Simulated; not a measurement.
## Collinear magnetic orders of NaFeAs

Aim: find out whether NaFeAs carries moments, and which collinear order costs least.

Method: PBE; plane-wave spin-polarised DFT, collinear, default PAW files, self-consistent single point.

In doubt: couplings from runs with rigid moments are approximate, which bears on exchange couplings and what follows from them.

## (1) Starting point

It takes space group P4/nmm (No. 129, tetragonal). Conventional cell: a = 3.877 Å, b = 3.877 Å, c = 7.322 Å, α = 90.00°, β = 90.00°, γ = 90.00°. Nearest to Na lie 5 As at 2.94 to 3.14 Å and 4 Fe at 3.26 Å. Nearest to Fe lie 4 As at 2.49 Å and 4 Fe at 2.74 Å and 4 Na at 3.26 Å. Nearest to As lie 4 Fe at 2.49 Å and 5 Na at 2.94 to 3.14 Å. Farther neighbours are not listed.

## (2) Run 1 (ferro ++)

The density is converged from the given moments; the state reached depends on that start.

All moments start parallel, the simplest order.

input.yaml reads:

```yaml
crystal:
  lattice:
    - [3.87676772, 0.0, 0.0]
    - [0.0, 3.87676772, 0.0]
    - [0.0, 0.0, 7.32216623]
  atoms:
    - { symbol: Na, position: [0.0, 0.5, 0.3571843] }
    - { symbol: Na, position: [0.5, 0.0, 0.6428157] }
    - { symbol: Fe, position: [0.0, 0.0, 0.0], spin: 2.8 }
    - { symbol: Fe, position: [0.5, 0.5, 0.0], spin: 2.8 }
    - { symbol: As, position: [0.5, 0.0, 0.21371917] }
    - { symbol: As, position: [0.0, 0.5, 0.78628083] }
magnetization:
  spin_polarized: true
kpoints:
  mp_grid: { grid: [12, 12, 6] }
hamiltonian:
  xc: pbe
scf:
  occupations: { method: fermi_dirac, width: 0.15 }
  lower_state_search: "off"
checkpoint:
  write: ground.run
  compress: false
  write_wavefunctions: false
  write_every: 100000
```

On the command line:

```sh
> dft run input.yaml --threads 4 --pin off --max-ram 8192MiB --backend cpu --events-out ev --progress --plain --runs-dir out
```

Numbers of over 12 decimals in the logs are rounded to 6 here.

The log of the run:

```text
band count auto-derived: 53 (N_el = 80.0; filled up to band 40; 52 by the electrons, moments and atoms)
Engine: dft, aarch64-unknown-linux-gnu
Pseudopotentials: kind: paw
Pseudopotential: Na, paw, valence charge 9, recommended cutoff 420 eV (normal), Na.paw
Pseudopotential: Fe, paw, valence charge 16, recommended cutoff 420 eV (normal), Fe.paw
Pseudopotential: As, paw, valence charge 15, recommended cutoff 420 eV (normal), As.paw
Functional definition: PBE
  parameter kappa = 0.804
  parameter beta = 0.066725
  exchange = pbe_x(kappa = kappa, mu = beta*pi^2/3)
  correlation = pbe_c(beta = beta)
Crystal: 6 atoms, lattice volume = 110.047 Å³
Basis set: ecut = 420 eV, 2153 PW (Γ)
Bands: 53, of which v1, the nominal top of the filled ones, is band 40 counted from 1 (39 counted from 0)
Symmetry: 16 space group operations
Space group: P4/nmm (ITA 129), of the structure as read, at distance tolerance 4.8e-5 Å
Magnetic group: BNS 129.411 (UNI 1071), of the structure as read, at distance tolerance 4.8e-5 Å
k-points: 112 of 864
Non-local potential: Na, projectors of the file, l = 0: 3, l = 1: 2, l = 2: 1
Non-local potential: Fe, projectors of the file, l = 0: 3, l = 1: 2, l = 2: 3, l = 3: 1
Non-local potential: As, projectors of the file, l = 0: 2, l = 1: 2, l = 2: 3, l = 3: 1
PAW form: soft (Blöchl's): semilocal exchange-correlation on the pseudo side does not see the compensation charge
PAW one-centre angular grid: Na, 110 points (default); XC on 64 Gauss nodes
PAW one-centre angular grid: Fe, 590 points (default); XC on 64 Gauss nodes
PAW one-centre angular grid: As, 590 points (default); XC on 64 Gauss nodes
Initial density: superposition of atomic densities (chi_scale 0.1, normalization cell, long waves kept (reshape's long-wave potential 0.17 eV rms))
Starting moments: Σ|m| = 5.6 μB on 2 of 6 sites
Initial wavefunctions: pseudopotential atomic-orbital guess
Functional: x = pbe(κ = 0.804, μ = 0.219515), c = pbe(β = 0.066725)
SCF iter   1: F=—  HF=-21650.423570 eV  |F-HF|=—  |Δ(HF+E_count)|=         —  Δρ=1.21e-1 (↑3.42e-2 ↓1.21e-1)  dr2=3.32e1  dr2_m=2.79e0  M=2.861 μB ∫|m|=3.495 μB  β_m=0.30  ethr=3.10e-3  ⟨swp⟩=5.9  Hψ=39196  notcnv=0  defer=81
preconditioner: auto → Kerker (q_TF=auto, 2.587 Å⁻¹)  [metal: Δε(μ)=0.011 eV  Ē_g=8.368 eV  σ=0.150 eV  W_gap=0.02  n_scr=38 (ndim 8)  ℏωp=18.7 eV  f_vac=0.010  D(μ)=5.88/eV (n_scr^D=54)]
spin=Collinear: Kerker preconditioning applied to the charge; magnetization (m = ρ↑ − ρ↓) channel mixes plain (no charge-response kernel on spin).
SCF iter   2: F=—  HF=-21648.664566 eV  |F-HF|=—  |Δ(HF+E_count)|=    1.76e0  Δρ=5.06e-2 (↑5.06e-2 ↓4.30e-2)  dr2=6.35e0  dr2_m=1.04e-1  M=4.584 μB ∫|m|=4.863 μB  β_m=1.00  ethr=3.10e-3  ⟨swp⟩=3.1  Hψ=26648  notcnv=0  defer=458
SCF iter   3: F=—  HF=-21648.002463 eV  |F-HF|=—  |Δ(HF+E_count)|=   6.62e-1  Δρ=1.58e-2 (↑1.57e-2 ↓1.58e-2)  dr2=1.02e0  dr2_m=5.67e-3  M=4.333 μB ∫|m|=4.780 μB  β_m=0.30  ethr=3.10e-3  ⟨swp⟩=2.5  Hψ=21572  notcnv=0  defer=369
SCF iter   4: F=—  HF=-21647.747165 eV  |F-HF|=—  |Δ(HF+E_count)|=   2.55e-1  Δρ=1.21e-2 (↑1.21e-2 ↓7.99e-3)  dr2=4.09e-1  dr2_m=7.53e-3  M=4.389 μB ∫|m|=4.814 μB  β_m=1.00  ethr=1.28e-3  ⟨swp⟩=2.2  Hψ=22511  notcnv=0  defer=369
SCF iter   5: F=—  HF=-21647.694099 eV  |F-HF|=—  |Δ(HF+E_count)|=   5.31e-2  Δρ=8.92e-3 (↑3.20e-3 ↓8.92e-3)  dr2=1.43e-1  dr2_m=1.46e-2  M=4.537 μB ∫|m|=4.948 μB  β_m=1.00  ethr=5.11e-4  ⟨swp⟩=2.0  Hψ=16243  notcnv=0  defer=372
SCF iter   6: F=—  HF=-21647.678909 eV  |F-HF|=—  |Δ(HF+E_count)|=   1.52e-2  Δρ=1.43e-3 (↑1.40e-3 ↓1.43e-3)  dr2=1.14e-2  dr2_m=1.58e-4  M=4.524 μB ∫|m|=4.947 μB  β_m=0.30  ethr=1.79e-4  ⟨swp⟩=2.2  Hψ=15970  notcnv=0  defer=386
SCF iter   7: F=—  HF=-21647.686408 eV  |F-HF|=—  |Δ(HF+E_count)|=   7.50e-3  Δρ=2.31e-3 (↑9.72e-4 ↓2.31e-3)  dr2=1.15e-2  dr2_m=7.51e-4  M=4.486 μB ∫|m|=4.918 μB  β_m=0.30  ethr=1.43e-5  ⟨swp⟩=2.0  Hψ=18166  notcnv=0  defer=386
Mixer restart at iter 7: flushing history
spin-set hold released at iteration 7 (site moments contracting): the magnetisation degrees of freedom join the quasi-Newton model from the next iteration; the mixer history was flushed
SCF iter   8: F=—  HF=-21647.690460 eV  |F-HF|=—  |Δ(HF+E_count)|=   4.05e-3  Δρ=9.28e-4 (↑6.10e-4 ↓9.28e-4)  dr2=2.19e-3  dr2_m=3.27e-4  M=4.494 μB ∫|m|=4.925 μB  β_m=0.47  ethr=1.43e-5  ⟨swp⟩=1.4  Hψ=11723  notcnv=0  defer=386
SCF iter   9: F=—  HF=-21647.695123 eV  |F-HF|=—  |Δ(HF+E_count)|=   4.66e-3  Δρ=1.95e-3 (↑7.92e-4 ↓1.95e-3)  dr2=9.34e-3  dr2_m=4.75e-4  M=4.471 μB ∫|m|=4.908 μB  β_m=0.46  ethr=2.73e-6  ⟨swp⟩=2.1  Hψ=20284  notcnv=0  defer=386
[...]
SCF iter  13: F=—  HF=-21647.696000 eV  |F-HF|=—  |Δ(HF+E_count)|=   1.45e-5  Δρ=2.64e-4 (↑1.24e-4 ↓2.64e-4)  dr2=1.88e-4  dr2_m=6.43e-6  M=4.426 μB ∫|m|=4.870 μB  β_m=0.87  ethr=3.42e-7  ⟨swp⟩=2.0  Hψ=13761  notcnv=0  defer=384
SCF iter  14: F=—  HF=-21647.696002 eV  |F-HF|=—  |Δ(HF+E_count)|=   2.11e-6  Δρ=3.30e-5 (↑2.89e-5 ↓3.30e-5)  dr2=5.18e-6  dr2_m=2.04e-8  M=4.427 μB ∫|m|=4.870 μB  β_m=0.80  ethr=2.35e-7  ⟨swp⟩=1.1  Hψ=11507  notcnv=0  defer=384
SCF iter  15: F=—  HF=-21647.696002 eV  |F-HF|=—  |Δ(HF+E_count)|=   2.53e-8  Δρ=1.71e-5 (↑1.35e-5 ↓1.71e-5)  dr2=9.78e-7  dr2_m=8.91e-9  M=4.428 μB ∫|m|=4.870 μB  β_m=0.90  ethr=6.47e-9  ⟨swp⟩=2.4  Hψ=16555  notcnv=0  defer=384
iter 16 met the thresholds in force, and the SCF goes on: an eigenvalue changes by 0.59 meV, over its tolerance of 0.50 meV (output.eigenvalues, Limitations)
SCF iter  16: F=-21647.696003 eV  HF=-21647.696003 eV  |F-HF|=9.49e-9  |Δ(HF+E_count)|=   5.91e-8  Δρ=3.98e-6 (↑2.36e-6 ↓3.98e-6)  dr2=4.57e-8  dr2_m=3.95e-9  M=4.428 μB ∫|m|=4.870 μB  β_m=0.95  ethr=1.25e-10  ⟨swp⟩=1.7  Hψ=26469  notcnv=0
iter 17 met the thresholds in force, and the SCF goes on: an eigenvalue changes by 0.90 meV, over its tolerance of 0.50 meV (output.eigenvalues, Limitations)
SCF iter  17: F=-21647.696003 eV  HF=-21647.696003 eV  |F-HF|=3.76e-8  |Δ(HF+E_count)|=   1.53e-8  Δρ=3.57e-6 (↑2.71e-6 ↓3.57e-6)  dr2=4.02e-8  dr2_m=2.96e-10  M=4.428 μB ∫|m|=4.870 μB  β_m=1.00  ethr=5.71e-11  ⟨swp⟩=1.0  Hψ=32177  notcnv=0
Mixer restart at iter 17: flushing history
SCF iter  18: F=-21647.695999 eV  HF=-21647.696003 eV  |F-HF|=3.46e-6  |Δ(HF+E_count)|=   3.16e-7  Δρ=3.11e-5 (↑1.85e-5 ↓3.11e-5)  dr2=3.54e-6  dr2_m=4.76e-8  M=4.428 μB ∫|m|=4.871 μB  β_m=1.00  ethr=5.02e-11  ⟨swp⟩=2.6  Hψ=21447  notcnv=0  defer=375  κ⁻¹=1.0e0(r=1)
SCF iter  19: F=-21647.696003 eV  HF=-21647.696003 eV  |F-HF|=5.21e-9  |Δ(HF+E_count)|=   3.17e-7  Δρ=1.37e-6 (↑1.37e-6 ↓7.30e-7)  dr2=6.35e-9  dr2_m=3.44e-10  M=4.428 μB ∫|m|=4.870 μB  ethr=5.02e-11  ⟨swp⟩=1.0  Hψ=34083  notcnv=0
SCF 1 converged in 19 iterations: F = -21647.696003 eV  dr2 = 6.35e-9
  greatest PAW one-centre occupation: 1.002 electrons in one spin orbital (limit 2), on the Fe atom at site 3 (counted from 0), in its partial waves of l = 1
SCF converged after 19 iterations
an eigenvalue changed by more than its tolerance at an iteration that met the thresholds in force, so the SCF went on 2 times, its first undamped step at iteration 17: the last check found none over its tolerance
Magnetization: 4.4276 μB (42.2138 up, 37.7862 down)
Absolute magnetization: 4.8717 μB (∫|ρ↑−ρ↓|, with the PAW one-centre terms)
Spin contamination: 0.1715 ħ² per cell (⟨S²⟩ above its minimum at these occupations)
Per-site moments (μB) at R_I (Å): [(0.00883043, 1.210964), (0.00883043, 1.210964), (2.203141, 1.027630), (2.203141, 1.027630), (-0.055296, 1.027630), (-0.055296, 1.027630)]
Free energy (F): -21647.696003 eV
Harris-Foulkes:  -21647.696003 eV  (|F-HF|=5.21e-9)
Internal energy: -21647.370119 eV  (E = F + TS)
E sigma→0 (E₀):  -21647.533061 eV
Entropy (-TS):   -0.325883 eV (-54.314 meV/atom)
Fermi energy:    9.481322 eV
--- Per-component energies (eV) ---
  E_band       = -1530.639476
  E_kinetic    = 1145.785715
  E_local      = -13428.556644  (includes V_loc(G=0)·N_el)
  E_nonlocal   = -666.254956
  E_hartree    = 6099.144628
  E_xc         = -470.671044
  E_vxc        = -560.385212  (∫ρ·V_xc dr)
  E_paw        = -6933.248903  (= ΣΔE_a)
  E_vpaw       = -219.517610  (= ΣTr[D̂ρ^β])
  E_aug_tail   = 0.001802  (compensation charges beyond the density's cutoff)
  E_ewald      = -7393.570718
  E_smearing   = -0.325883  (= −TS)
  E_closure    = 0.000000  (closes the sum)
  Σ components = -21647.696003   (vs F -21647.696003, Δ=0.00e0)
```

Wall time 31 s (4 threads of Arm Neoverse V2, shared host); peak memory 1 GiB.

In the SCF lines HF is the Harris–Foulkes energy and dr2 the Hartree energy of the density residual, in eV; the loop may stop once dr2 is under the threshold and the program's other checks hold. Hψ counts applications of the Hamiltonian.

Site moment by atom:

| atom | site moment (μB) |
| --- | --- |
| Na1 | 0.01 |
| Na2 | 0.01 |
| Fe3 | 2.20 |
| Fe4 | 2.20 |
| As5 | -0.06 |
| As6 | -0.06 |

The run ends ferromagnetic, with moments up to 2.20 μB.

## (3) Order 2, typed as antiferro +−

Now an order with opposed moments, at the same cutoff and smearing.

input.yaml: that of step 2 with these lines changed.

```diff
@@ -9,3 +9,3 @@
     - { symbol: Fe, position: [0.0, 0.0, 0.0], spin: 2.8 }
-    - { symbol: Fe, position: [0.5, 0.5, 0.0], spin: 2.8 }
+    - { symbol: Fe, position: [0.5, 0.5, 0.0], spin: -2.8 }
     - { symbol: As, position: [0.5, 0.0, 0.21371917] }
```

The log of the run:

```text
[...]
Crystal: 6 atoms, lattice volume = 110.047 Å³
Basis set: ecut = 420 eV, 2153 PW (Γ)
Bands: 53, of which v1, the nominal top of the filled ones, is band 40 counted from 1 (39 counted from 0)
Symmetry: 8 space group operations
[...]
k-points: 112 of 864 (time reversal used)
[...]
Starting moments: Σ|m| = 5.6 μB on 2 of 6 sites
Starting magnetic order: antiferromagnet; an inversion exchanges its spin sublattices: spin-degenerate at every k-point
[...]
SCF iter   1: F=—  HF=-21650.745883 eV  |F-HF|=—  |Δ(HF+E_count)|=         —  Δρ=9.04e-2 (↑9.04e-2 ↓9.04e-2)  dr2=3.52e1  dr2_m=2.84e0  M=0.000 μB ∫|m|=3.406 μB  β_m=0.30  ethr=3.10e-3  ⟨swp⟩=5.3  Hψ=38753  notcnv=0  defer=167
[...]
SCF iter  22: F=-21647.774980 eV  HF=-21647.774980 eV  |F-HF|=3.25e-9  |Δ(HF+E_count)|=  4.15e-10  Δρ=1.29e-6 (↑1.29e-6 ↓6.26e-7)  dr2=4.06e-9  dr2_m=2.62e-10  M=-0.000 μB ∫|m|=4.983 μB  ethr=1.95e-11  ⟨swp⟩=1.0  Hψ=30582  notcnv=0
SCF 1 converged in 22 iterations: F = -21647.774980 eV  dr2 = 4.06e-9
[...]
SCF converged after 22 iterations
[...]
Magnetization: -0.0000 μB (40.0000 up, 40.0000 down)
Absolute magnetization: 4.9874 μB (∫|ρ↑−ρ↓|, with the PAW one-centre terms)
[...]
Per-site moments (μB) at R_I (Å): [(-1.4457318565375122e-7, 1.210964), (-1.4457318531287347e-7, 1.210964), (2.243207, 1.027630), (-2.243218, 1.027630), (4.911251363614579e-7, 1.027630), (4.911251358477339e-7, 1.027630)]
Free energy (F): -21647.774980 eV
[...]
Internal energy: -21647.443030 eV  (E = F + TS)
E sigma→0 (E₀):  -21647.609005 eV
Entropy (-TS):   -0.331950 eV (-55.325 meV/atom)
Fermi energy:    9.718166 eV
[...]
```

Run time: 54 s. Hardware: 4 threads; peak memory 1 GiB.

Site moment by atom:

| atom | site moment (μB) |
| --- | --- |
| Na1 | 0.00 |
| Na2 | 0.00 |
| Fe3 | 2.24 |
| Fe4 | -2.24 |
| As5 | 0.00 |
| As6 | 0.00 |

The run ends antiferromagnetic, with moments up to 2.24 μB, 13.2 meV an atom below the first run in free energy.

## (4) Start 3: antiferro q=(1/2,1/2,0) +−+−

Wavevectors q are in fractions of the reciprocal vectors of the first cell as typed.

This order needs a doubled cell of 12 atoms.

input.yaml, the sections that differ from step 3:

```yaml
crystal:
  lattice:
    - [7.75353544, 0.0, 0.0]
    - [3.87676772, 3.87676772, 0.0]
    - [0.0, 0.0, 7.32216623]
  atoms:
    - { symbol: Na, position: [0.75, 0.5, 0.3571843] }
    - { symbol: Na, position: [0.25, 0.5, 0.3571843] }
    - { symbol: Na, position: [0.25, 0.0, 0.6428157] }
    - { symbol: Na, position: [0.75, 0.0, 0.6428157] }
    - { symbol: Fe, position: [0.0, 0.0, 0.0], spin: 2.8 }
    - { symbol: Fe, position: [0.5, 0.0, 0.0], spin: -2.8 }
    - { symbol: Fe, position: [0.0, 0.5, 0.0], spin: 2.8 }
    - { symbol: Fe, position: [0.5, 0.5, 0.0], spin: -2.8 }
    - { symbol: As, position: [0.25, 0.0, 0.21371917] }
    - { symbol: As, position: [0.75, 0.0, 0.21371917] }
    - { symbol: As, position: [0.75, 0.5, 0.78628083] }
    - { symbol: As, position: [0.25, 0.5, 0.78628083] }
kpoints:
  mp_grid: { grid: [6, 12, 6] }
# magnetization, hamiltonian, scf, checkpoint: as in step 3
```

The log of the run:

```text
[...]
Crystal: 12 atoms, lattice volume = 220.094 Å³
Basis set: ecut = 420 eV, 4261 PW (Γ)
Bands: 105, of which v1, the nominal top of the filled ones, is band 80 counted from 1 (79 counted from 0)
[... 1 set-up line left out ...]
[...]
k-points: 100 of 432
[...]
Starting moments: Σ|m| = 11.2 μB on 4 of 12 sites
[...]
Free energy (F): -43295.679226 eV
[...]
Internal energy: -43295.158422 eV  (E = F + TS)
E sigma→0 (E₀):  -43295.418824 eV
Entropy (-TS):   -0.520804 eV (-43.400 meV/atom)
Fermi energy:    9.613309 eV
[...]
[key lines of the parts left out:]
SCF converged after 18 iterations
Magnetization: 0.0000 μB (80.0000 up, 80.0000 down)
```

Elapsed: 41 s, on 4 threads; peak memory 2.6 GiB.

Site moment by atom:

| atom | site moment (μB) |
| --- | --- |
| Na1 | 0.00 |
| Na2 | 0.00 |
| Na3 | 0.00 |
| Na4 | 0.00 |
| Fe5 | 2.35 |
| Fe6 | -2.35 |
| Fe7 | 2.35 |
| Fe8 | -2.35 |
| As9 | 0.00 |
| As10 | 0.00 |
| As11 | 0.00 |
| As12 | 0.00 |

The run ends antiferromagnetic, with moments up to 2.35 μB, 23.9 meV an atom below the first run in free energy.

## (5) Start 4: antiferro q=(0,1/2,0) +−+−

The density is converged from the given moments; the state reached depends on that start.

The cell is doubled to 12 atoms to hold this order.

This run holds the same structure in another cell (a 7.754 → 3.877 Å, b 5.483 → 7.754 Å, γ 45.0 → 90.0°).

input.yaml, the sections that differ from step 4:

```yaml
crystal:
  lattice:
    - [3.87676772, 0.0, 0.0]
    - [0.0, 7.75353544, 0.0]
    - [0.0, 0.0, 7.32216623]
  atoms:
    - { symbol: Na, position: [0.0, 0.25, 0.3571843] }
    - { symbol: Na, position: [0.0, 0.75, 0.3571843] }
    - { symbol: Na, position: [0.5, 0.0, 0.6428157] }
    - { symbol: Na, position: [0.5, 0.5, 0.6428157] }
    - { symbol: Fe, position: [0.0, 0.0, 0.0], spin: 2.8 }
    - { symbol: Fe, position: [0.0, 0.5, 0.0], spin: -2.8 }
    - { symbol: Fe, position: [0.5, 0.25, 0.0], spin: 2.8 }
    - { symbol: Fe, position: [0.5, 0.75, 0.0], spin: -2.8 }
    - { symbol: As, position: [0.5, 0.0, 0.21371917] }
    - { symbol: As, position: [0.5, 0.5, 0.21371917] }
    - { symbol: As, position: [0.0, 0.25, 0.78628083] }
    - { symbol: As, position: [0.0, 0.75, 0.78628083] }
kpoints:
  mp_grid: { grid: [12, 6, 6] }
# magnetization, hamiltonian, scf, checkpoint: as in step 4
```

The log of the run:

```text
[...]
Crystal: 12 atoms, lattice volume = 220.094 Å³
Basis set: ecut = 420 eV, 4305 PW (Γ)
Bands: 105, of which v1, the nominal top of the filled ones, is band 80 counted from 1 (79 counted from 0)
Symmetry: 4 space group operations
[...]
k-points: 140 of 432
[...]
Starting moments: Σ|m| = 11.2 μB on 4 of 12 sites
[...]
Free energy (F): -43295.688918 eV
[...]
Internal energy: -43295.162390 eV  (E = F + TS)
E sigma→0 (E₀):  -43295.425654 eV
Entropy (-TS):   -0.526528 eV (-43.877 meV/atom)
Fermi energy:    9.637899 eV
[...]
[key lines of the parts left out:]
SCF converged after 16 iterations
Magnetization: 0.0000 μB (80.0000 up, 80.0000 down)
```

The job ended after 52 s (4 threads; peak memory 3.3 GiB).

The run ends antiferromagnetic, with moments up to 2.34 μB, 24.7 meV an atom below the first run in free energy.

## (6) Energies of the orders

Lowest of the starts tried; no proof of the ground state. Ranking, by row:

| typed order | final state | order kept | energy over the lowest (meV an atom) | energy (meV a magnetic atom) | largest moment (μB) | net moment (μB a cell) | atoms |
| --- | --- | --- | --- | --- | --- | --- | --- |
| antiferro q=(0,1/2,0) +-+- | antiferromagnetic | yes | 0 | 0 | 2.335 | 0 | 12 |
| antiferro q=(1/2,1/2,0) +-+- | antiferromagnetic | yes | 0.808 | 2.423 | 2.347 | 0 | 12 |
| antiferro +- | antiferromagnetic | yes | 11.58 | 34.74 | 2.243 | 0 | 6 |
| ferro ++ | ferromagnetic | yes | 24.74 | 74.23 | 2.203 | 4.428 | 6 |

## (7) Check by the couplings

Couplings from a run on the lowest state (rigid moments), for some of the shells:

| pair | distance (Å) | mean J (meV) | range within the shell (meV) |
| --- | --- | --- | --- |
| Fe–Fe | 2.74 | -6.85 | 18 |
| Fe–Fe | 3.88 | -4.21 | 4.3 |
| Fe–Fe | 5.48 | -3.22 | 0 |
| Fe–Fe | 6.13 | 1.27 | 1.4 |
| Fe–Fe | 7.32 | -0.0707 | 0 |
| Fe–Fe | 7.75 | 0.484 | 0.52 |
| Fe–Fe | 7.82 | -0.0783 | 0.15 |
| Fe–Fe | 8.22 | -0.480 | 0.65 |

With E = −Σ J e·e over ordered pairs, summed pair by pair out to 10.97 Å, the orders cost (meV a magnetic atom):

| typed order | self-consistent | from the couplings |
| --- | --- | --- |
| antiferro q=(0,1/2,0) +-+- | 0.0 | 0.0 |
| antiferro q=(1/2,1/2,0) +-+- | 2.4 | 40.0 |
| antiferro +- | 34.7 | 52.6 |
| ferro ++ | 74.2 | 93.0 |

## (8) Outcome

```yaml
lowest_state_found: antiferromagnetic (typed antiferro q=(0,1/2,0) +−+−)
largest_site_moment_in_that_state: 2.34 μB
net_moment_a_cell_in_that_state: 0 μB
next_state: antiferromagnetic, 2.42 meV a magnetic atom higher
```

In words: Of the runs that finished, the antiferromagnetic state from the start «antiferro q=(0,1/2,0) +−+−» lies lowest, with moments up to 2.34 μB, 2.4 meV a magnetic atom below the next, another antiferromagnetic state. A coupling run on the lowest state with moments reads a negative rotation (-4.4 meV a cell at q = (0.00, 0.00, -0.50) of its cell, a point of a coarse mesh), so another order, collinear or not, may lie lower; for orders in the ranking the self-consistent energies outweigh this reading. The couplings rank the orders as the self-consistent runs do; the largest miss is 37.5 meV, on an order at 2.42 meV. These are free energies at a smearing of 0.15 eV.

To bear in mind: Only free energies at a smearing of 0.15 eV are compared; with states at the Fermi level the differences shift at zero width. Only the starts of this study were tried; further patterns, canted and longer-period orders are not in the ranking. The cell is a computed entry of a database, at its computed volume; whether it is the phase that this substance takes at low temperature was not checked, so the results belong to this structure alone. The program's own search for lower states was off in the run that this rests on.

[Logs and program files are shortened in this print: banners, set-up blocks, solver, clock and traceback lines can be left out without a mark of their own.]

[Logs are printed without paths, hosts, clocks, repeated set-up lines and the standing remarks that a program may print on its own settings, such as how far it seeks lower states.]

[Hosts, paths, dates, database ids (printed as entryN), source tags and the programs' standing remarks are cut or masked in the printed files.]

[Where a cell is said to come from a database of computed structures, the database is the Materials Project.]
